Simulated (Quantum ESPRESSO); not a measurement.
Records of electronic-structure calculations.

CrPdO2: energy against a fixed spin moment. Symmetry: R-3m, No. 166, trigonal system. The conventional cell has a = 2.944 Å, b = 2.944 Å, c = 18.058 Å, α = 90.00°, β = 90.00°, γ = 120.00°. Cr has 6 O at 1.97 Å nearest. Nearest to Pd lie 2 O at 2.01 Å. Nearest to O lie 3 Cr at 1.97 Å and 1 Pd at 2.01 Å. Farther neighbours and most contacts between anions are not listed. The calculation used PBEsol with U = 2.1 eV on Cr d (ortho-atomic projectors); plane waves with GBRV 1.5 PBEsol potentials, no spin-orbit coupling (and 1 further level or step) in Quantum ESPRESSO 7.5, with GBRV 1.5 PBEsol, cutoff 544.23 eV, 8×8×8 k-mesh, 31 bands, fermi-dirac occupations, smearing width 0.136 eV, collinear spin, SCF threshold 8.00e-9, Hubbard form dudarev, Hubbard projectors ortho-atomic, starting moments 3 0 0 0 μB in one of its runs. The moment of the free run is 2.92 μB a cell. The energy at zero total moment is 2100 meV a cell over the lowest and the ΔE/ΔM² from the lowest point to 3.45 and to 2.47 μB is 466 and 367 meV/μB². It took 11 runs, 56 min in all on 2 MPI ranks of Intel Xeon Platinum 8259CL at 2.50GHz (Skylake/Cascade Lake), shared host (the runs of this entry). At zero total moment the site moments vanish, so the 2100 meV a cell is the energy of forming them, the change of the Hubbard energy included. The points show one minimum alone. The run is spin-polarised, with a total moment of 2.92 μB a cell (absolute 3.11). The cell holds one seeded atom, so opposed orders, which may lie lower, cannot form in it. The smearing term is large for its width, so states at the Fermi level are partly filled: at this level the cell is a metal or has a gap of a few widths at most.

```
CELL_PARAMETERS angstrom
1.47206 0.84989 6.01940
-1.47206 0.84989 6.01940
0.00000 -1.69978 6.01940
ATOMIC_POSITIONS crystal
Cr 0.50000 0.50000 0.50000
Pd 0.00000 0.00000 0.00000
O 0.88867 0.88867 0.88867
O 0.11133 0.11133 0.11133
```

[Logs and program files are shortened in this print: banners, set-up blocks, solver, clock and traceback lines can be left out without a mark of their own.]

[Logs are printed without paths, hosts, clocks, repeated set-up lines and the standing remarks that a program may print on its own settings, such as how far it seeks lower states.]

[Hosts, paths, dates, database ids (printed as entryN), source tags and the programs' standing remarks are cut or masked in the printed files.]

[Where a cell is said to come from a database of computed structures, the database is the Materials Project.]
